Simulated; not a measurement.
A series of runs on Si3N4 (Fd-3m).

```yaml
crystal:
  lattice:
    - [0.00000, 3.89372, 3.89372]
    - [3.89372, 0.00000, 3.89372]
    - [3.89372, 3.89372, 0.00000]
  atoms:
    - { symbol: Si, position: [0.12500, 0.12500, 0.62500] }
    - { symbol: Si, position: [0.12500, 0.62500, 0.12500] }
    - { symbol: Si, position: [0.62500, 0.12500, 0.12500] }
    - { symbol: Si, position: [0.12500, 0.12500, 0.12500] }
    - { symbol: Si, position: [0.75000, 0.75000, 0.75000] }
    - { symbol: Si, position: [0.50000, 0.50000, 0.50000] }
    - { symbol: N, position: [0.36756, 0.36756, 0.36756] }
    - { symbol: N, position: [0.35269, 0.88244, 0.88244] }
    - { symbol: N, position: [0.88244, 0.88244, 0.35269] }
    - { symbol: N, position: [0.88244, 0.35269, 0.88244] }
    - { symbol: N, position: [0.36756, 0.36756, 0.89731] }
    - { symbol: N, position: [0.36756, 0.89731, 0.36756] }
    - { symbol: N, position: [0.88244, 0.88244, 0.88244] }
    - { symbol: N, position: [0.89731, 0.36756, 0.36756] }
```

The cell and positions are those that the Materials Project relaxed with its own functionals (PBE, PBE+U or r2SCAN), kept fixed. This is not the form that Si3N4 usually takes at ambient conditions.

Gaps on one mesh (4×4×4 mesh, 492 empty bands, screening to 150 eV, PAW set soft_1 files) as the start is changed. Program: an electronic-structure code.

| run | exact-exchange fraction | start gap (eV) | G0W0 gap (eV) |
| --- | --- | --- | --- |
| PBE | 0 | 3.368 | 4.689 |
| PBE with 5 % exact exchange | 0.05 | 3.771 | 4.840 |
| PBE with 35 % exact exchange | 0.35 | 6.270 | 5.667 |
| PBE with 60 % exact exchange | 0.6 | 8.438 | 6.270 |
| PBE with 75 % exact exchange | 0.75 | 9.768 | 6.601 |

**Question.** Fit the last column against the exact-exchange fraction by a straight line and predict the withheld run, PBE with 30 % exact exchange (exact-exchange fraction = 0.3). How good is the prediction?

Least squares: the means are x = 0.35 and y = 5.614 eV; Σ(x − x̄)(y − ȳ) = 1.115 and Σ(x − x̄)² = 0.435, so the slope is 2.562.

G0W0: 4.717 +2.5623 x eV, with an r.m.s. residual of 0.033 eV. It predicts 5.485 eV; the run gave 5.538 eV, a miss of +0.053 eV, 3 % of the range of the series. The prediction is good.

The start's gap rises by 8.52 eV per unit and the G0W0 gap by 2.56 eV, 30 % of it: G0W0 removes part of the dependence on its start, not all.

Limits: not at the basis limit.

Wall times in the study that this comes from, which may hold more runs than are used here (G0W0, Si3N4, 14 atoms, k-mesh 4×4×4, cutoff 420 eV, 492 empty bands, screening cutoff 150 eV, contour deformation), all on 1 × NVIDIA H100 80GB HBM3 (shared by up to 6 runs) with 2 threads of AMD EPYC 7R13 (Zen 3), shared host:

| level | runs | wall time |
| --- | --- | --- |
| PBE | 1 | 25 s |
| PBE-type hybrid | 5 | 52 to 61 s each |

[Paths, hosts, dates, memory and timing lines, banners, echoed tables and standing remarks are left out of the program output.]

[Logs are printed without paths, hosts, clocks, repeated set-up lines and the standing remarks that a program may print on its own settings, such as how far it seeks lower states.]

[Runs of the session that timed out or met a known fault of the program may be left out.]

[Cells called generated may have been cut or substituted from an entry of the Crystallography Open Database or the Materials Project.]

[Hosts, paths, dates, database ids (printed as entryN), source tags and the programs' standing remarks are cut or masked in the printed files.]
